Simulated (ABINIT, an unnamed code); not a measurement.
KF (Pm-3m), treated twice.

```xyz
2
Lattice="3.2590 0.0000 0.0000 0.0000 3.2590 0.0000 0.0000 0.0000 3.2590" Properties=species:S:1:pos:R:3 pbc="T T T"
K     0.0000    0.0000    0.0000
F     1.6295    1.6295    1.6295
```

The cell and positions are those that the Materials Project relaxed with its own functionals (PBE, PBE+U or r2SCAN), kept fixed. This is not the form that KF usually takes at ambient conditions.

The first (ABINIT, G0W0 on LDA, norm-conserving files, 4×4×4 mesh, 40 bands, screening to 114.3 eV, Godby-Needs plasmon pole) moved the gap on the mesh from 5.94 eV to 9.94 eV.

Q: What gap does the second give (unnamed code, G0W0 on LDA, norm-conserving files, 4×4×4 mesh, 40 bands, screening to 114.29 eV, Godby-Needs plasmon pole)?

9.91 eV, that is −0.03 eV from the first. The unnamed code solves the quasiparticle equation, where the first program linearises it; linearised, the unnamed code gives 9.949 eV. The starting gaps are 5.937 eV and 5.936 eV, so the corrections differ by −0.030 eV. No run here separates the causes.

In the G0W0 run levels were corrected at 2 k points alone, so a gap called «on the mesh» is the least over those, and an edge elsewhere would be missed.

The 4×4×4 mesh is coarse for this cell (its supercell is 13 Å along the shortest edge). The RPA ε∞ on it, from the LDA start, is 2.10; such meshes misread the long-range screening, most where the gap is narrow.

Measured cost of this study's runs, whether or not they are used above (LDA, KF, 2 atoms), all on 1 thread of Arm Neoverse V2, shared host:

| program | run | k-mesh | cutoff | bands | empty bands | screening cutoff | frequencies | wall time |
| --- | --- | --- | --- | --- | --- | --- | --- | --- |
| unnamed code | G0W0 | 4×4×4 | 979.6 eV | – | 32 | 114.3 eV | plasmon pole | 3.9 s |

Each time is that of one step. Some steps read the files of earlier runs, which need not all be listed here.

[Paths, hosts, dates, memory and timing lines, banners, echoed tables and standing remarks are left out of the program output.]

[Logs are printed without paths, hosts, clocks, repeated set-up lines and the standing remarks that a program may print on its own settings, such as how far it seeks lower states.]

[Runs of the session that timed out or met a known fault of the program may be left out.]

[Hosts, paths, dates, database ids (printed as entryN), source tags and the programs' standing remarks are cut or masked in the printed files.]

[G0W0 gaps are taken among the corrected bands and points alone; a level outside them can change the order at an edge.]

[Where the unnamed code stands beside ABINIT at settings called matched, ABINIT's density can come from a denser mesh and the files from another edition; pairs whose starting gaps differed by over 0.03 eV were left out, so agreement reads better than it is.]
